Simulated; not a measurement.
# FeS2 (Pa-3): converging the G0W0 gap, part 2 of 2

Wanted: a G0W0 gap for FeS2 (Pa-3) that is converged in bands and cutoff, or an estimate of the limit.

G0W0 on PBE, plane waves, PAW. Known limits of the many-body steps: not at the basis limit; no spin polarisation; d states lean on the start; coarse k mesh.

So far. Step 4 (872 empty bands, screening to 180 eV): Against the run with 4×4×4 mesh, 405 empty bands, screening to 108 eV, the gap moves by −0.06 eV. Step 5 (Changing the k mesh: 2×2×2 mesh, 405 empty bands …): Against the run with 4×4×4 mesh, 405 empty bands, screening to 108 eV, the gap moves by −0.005 eV. A band edge is found at another k point on this mesh.

In doubt: one-shot GW on d or f shells is unsure (steps 2, 3, 4, 5, 6, 7), so the values of those runs are not to be relied on.

## Step 6: Changing the frequency model: 4×4×4 mesh, 872 empty bands, screening to 180 eV, plasmon pole

A plasmon pole stands in for the full frequency dependence of the screening; this run shows what that costs in accuracy. Bands and cutoff differ from the step before, so it is read against an earlier run that matches them.

Contents of input.yaml:

```yaml
crystal:
  lattice:
    - [5.4178, 0.0, 0.0]
    - [0.0, 5.4178, 0.0]
    - [0.0, 0.0, 5.4178]
  atoms:
    - { symbol: Fe, position: [0.0, 0.0, 0.0] }
    - { symbol: Fe, position: [0.5, 0.0, 0.5] }
    - { symbol: Fe, position: [0.5, 0.5, 0.0] }
    - { symbol: Fe, position: [0.0, 0.5, 0.5] }
    - { symbol: S, position: [0.38482, 0.38482, 0.38482] }
    - { symbol: S, position: [0.11518, 0.61518, 0.88482] }
    - { symbol: S, position: [0.88482, 0.11518, 0.61518] }
    - { symbol: S, position: [0.61518, 0.88482, 0.11518] }
    - { symbol: S, position: [0.61518, 0.61518, 0.61518] }
    - { symbol: S, position: [0.88482, 0.38482, 0.11518] }
    - { symbol: S, position: [0.11518, 0.88482, 0.38482] }
    - { symbol: S, position: [0.38482, 0.11518, 0.88482] }
kpoints:
  mp_grid: { grid: [4, 4, 4] }
hamiltonian:
  xc: pbe
scf:
  occupations: { method: fixed }
gw:
  n_empty_bands: 872
  ecut_chi: 180.0
  qp_bands: [v4, c4]
  qp_kpoints: band_edges
  screening: { model: godby_needs }
```

Launch:

```
$ dft run input.yaml --threads 3 --pin off --max-ram 92160MiB --backend cuda --events-out ev --progress --plain --runs-dir out --devices 1 --max-vram 13GiB
```

Numbers of over 12 decimals in the logs are rounded to 6 here.

The program printed:

```text
GPUs: using 1 of 1 available (devices: 1).
[...]
GPU FFT provider: cuFFT
GPU libraries: cuBLAS 13.8.2, cuFFT 12.4.0, cuSOLVER 12.3.4
Crystal: 12 atoms, lattice volume = 159.026 Å³
Basis set: ecut = 420 eV, 3071 PW (Γ)
Bands: 68, of which v1, the nominal top of the filled ones, is band 56 counted from 1 (55 counted from 0)
Symmetry: 24 space group operations
[...]
k-points: 11 of 64
[...]
0    60     14.2667   -25.3563    -3.8662   -30.1981  0.7138    15.2458    15.2423  root
[...]
10    57     14.1663   -24.3721    -4.6763   -30.0222  0.7163    15.1440    15.1400  root
    10    58     14.1663   -24.3721    -4.6763   -30.0222  0.7163    15.1440    15.1400  root
    10    59     14.1663   -24.3721    -4.6763   -30.0222  0.7163    15.1440    15.1400  root
    10    60     14.1663   -24.3721    -4.6763   -30.0222  0.7163    15.1440    15.1400  root
[key lines of the parts left out:]
SCF converged after 8 iterations
Free energy (F): -25144.681812 eV
Fermi energy:    12.705248 eV
```

Elapsed: 2.2 min, on 1 × NVIDIA H100 80GB HBM3 (shared by 6 runs) with 3 threads of AMD EPYC 7R13 (Zen 3), shared host; peak memory 8 GiB; 4.8 min of CPU time.

This step gave:

| Item | Value |
| --- | --- |
| bands summed | 928 |
| plasmon-pole fit frequency | 31.16 eV |
| RPA ε∞ on this mesh (eigenvalues) | 19.91, 19.91, 19.91 |
| plane waves in the screening matrix | 895 |
| G0W0 gap on the mesh | -0.1544 eV |
| k of the valence top | 0, 0, 0 |
| k of the conduction bottom | 0, 0, 0 |
| starting gap on the mesh | 0.6039 eV |
| least direct G0W0 gap on the computed points | -0.1544 eV |

Against the run with 4×4×4 mesh, 872 empty bands, screening to 180 eV, the gap moves by −0.20 eV.

## Step 7: Changing the files and raising the bands: 4×4×4 mesh, 1292 empty bands, screening to 234 eV, hard PAW files

Other atomic data (hard PAW) test the pseudisation: the cutoff goes from 420 to 844 eV, with the same valence electrons. Bands and screening cutoff change too, so the step is no clean test of the files.

input.yaml, as its differences from that of step 6:

```diff
@@ -22,2 +22,3 @@
   xc: pbe
+  pseudopotentials: { kind: paw, source: dft }
 scf:
@@ -25,6 +26,6 @@
 gw:
-  n_empty_bands: 872
-  ecut_chi: 180.0
+  n_empty_bands: 1292
+  ecut_chi: 234.0
   qp_bands: [v4, c4]
   qp_kpoints: band_edges
-  screening: { model: godby_needs }
+  screening: { model: contour_deformation }
```

The program printed:

```text
GPUs: using 1 of 1 available (devices: 1).
[...]
GPU FFT provider: cuFFT
GPU libraries: cuBLAS 13.8.2, cuFFT 12.4.0, cuSOLVER 12.3.4
Crystal: 12 atoms, lattice volume = 159.026 Å³
Basis set: ecut = 844 eV, 8829 PW (Γ)
Bands: 68, of which v1, the nominal top of the filled ones, is band 56 counted from 1 (55 counted from 0)
Symmetry: 24 space group operations
[...]
k-points: 11 of 64
[...]
0    60     14.4122   -25.3590    -4.2736   -30.1920  0.6576    14.9791    14.9715  root
[...]
10    57     14.3109   -24.3775    -5.0626   -30.0179  0.6634    14.8963    14.8886  root
    10    58     14.3109   -24.3775    -5.0626   -30.0179  0.6634    14.8963    14.8886  root
    10    59     14.3109   -24.3775    -5.0626   -30.0179  0.6634    14.8963    14.8886  root
    10    60     14.3109   -24.3775    -5.0626   -30.0179  0.6634    14.8963    14.8886  root
[key lines of the parts left out:]
SCF converged after 11 iterations
Free energy (F): -25153.800057 eV
Fermi energy:    12.849982 eV
```

Elapsed: 3.4 min, on 1 × NVIDIA H100 80GB HBM3 (shared by 6 runs) with 3 threads; peak memory 7.4 GiB.

This step gave:

```
bands summed                                 : 1348
RPA ε∞ on this mesh (eigenvalues)            : 19.91, 19.91, 19.91
plane waves in the screening matrix          : 1309
G0W0 gap on the mesh                         : 0.1549 eV
k of the valence top                         : 0, 0, 0.25
k of the conduction bottom                   : 0, 0, 0
starting gap on the mesh                     : 0.6059 eV
least direct G0W0 gap on the computed points : 0.1563 eV
```

Against the run with 4×4×4 mesh, 872 empty bands, screening to 180 eV, the gap moves by +0.11 eV.

## Step 8: Side by side

Times are wall times on 1 × NVIDIA H100 80GB HBM3 (shared by 6 runs) with 3 threads of AMD EPYC 7R13 (Zen 3), shared host, good to a factor of about two.

```tsv
mesh	files	frequency	bands summed	cutoff (eV)	start (eV)	G0W0 (eV)	time	host memory (GiB)
4×4×4	default PAW	contour deformation	199	54	0.604	0.378	22 s	1.3
4×4×4	default PAW	contour deformation	461	108	0.604	0.102	41 s	1.8
4×4×4	default PAW	contour deformation	928	180	0.604	0.041	1.9 min	3.5
2×2×2	default PAW	contour deformation	461	108	0.608	0.097	15 s	1.3
4×4×4	default PAW	plasmon pole	928	180	0.604	-0.154	2.2 min	8.0
4×4×4	hard PAW	contour deformation	1348	234	0.606	0.155	3.4 min	7.4
```

The parts of the quasiparticle energy at the two band edges (eV; QP = start + Σx + Σc − Vxc):

```tsv
run	edge	start	Σx	Σc	Vxc	Z	QP
199 bands	valence top	12.70	-33.00	5.34	-28.44	0.67	13.49
199 bands	conduction bottom	13.31	-10.48	-3.26	-14.30	0.77	13.86
461 bands	valence top	12.70	-34.87	6.15	-29.42	0.64	13.40
461 bands	conduction bottom	13.31	-10.48	-3.62	-14.30	0.77	13.50
928 bands	valence top	12.67	-35.52	6.28	-29.84	0.63	13.28
928 bands	conduction bottom	13.31	-10.48	-3.81	-14.30	0.77	13.32
```

 Where G0W0 reorders the edges (928 bands), the two states listed lie further apart at the start than the starting gap.

## Step 9: What came out

| Quantity | Value |
| --- | --- |
| 199 bands, 54 eV | 0.378 eV |
| 461 bands, 108 eV | 0.102 eV |
| 928 bands, 180 eV | 0.041 eV |
| mesh and start | 4×4×4, PBE |

In words: From 199 to 928 bands the gap moves by −0.34 eV while the time grows 5.2-fold. The states at the edges change along the series or lie close to crossing, so no limit is drawn from it. On the 2×2×2 mesh in place of 4×4×4 the gap differs by −0.005 eV, of which +0.004 eV is already in the start. The plasmon-pole model gives −0.20 eV against contour deformation, 35 % of the correction, and saved no time in this program. With hard PAW files and 1348 bands the gap is 0.15 eV. The 4×4×4 mesh is coarse for this cell (its supercell is 22 Å along the shortest edge). The RPA ε∞ on it, from the PBE start, is 19.91; such meshes misread the long-range screening, most where the gap is narrow. The runs have no spin polarisation. For a closed low-spin shell that is the natural state; where a d or f shell is open it is a constraint, and the gap is then not the crystal's own. With d states at the gap, one-shot GW leans hard on its start.

[Paths, hosts, dates, memory and timing lines, banners, echoed tables and standing remarks are left out of the program output.]

[Logs are printed without paths, hosts, clocks, repeated set-up lines and the standing remarks that a program may print on its own settings, such as how far it seeks lower states.]

[Runs of the session that timed out or met a known fault of the program may be left out.]

[Cells called generated may have been cut or substituted from an entry of the Crystallography Open Database or the Materials Project.]

[Hosts, paths, dates, database ids (printed as entryN), source tags and the programs' standing remarks are cut or masked in the printed files.]
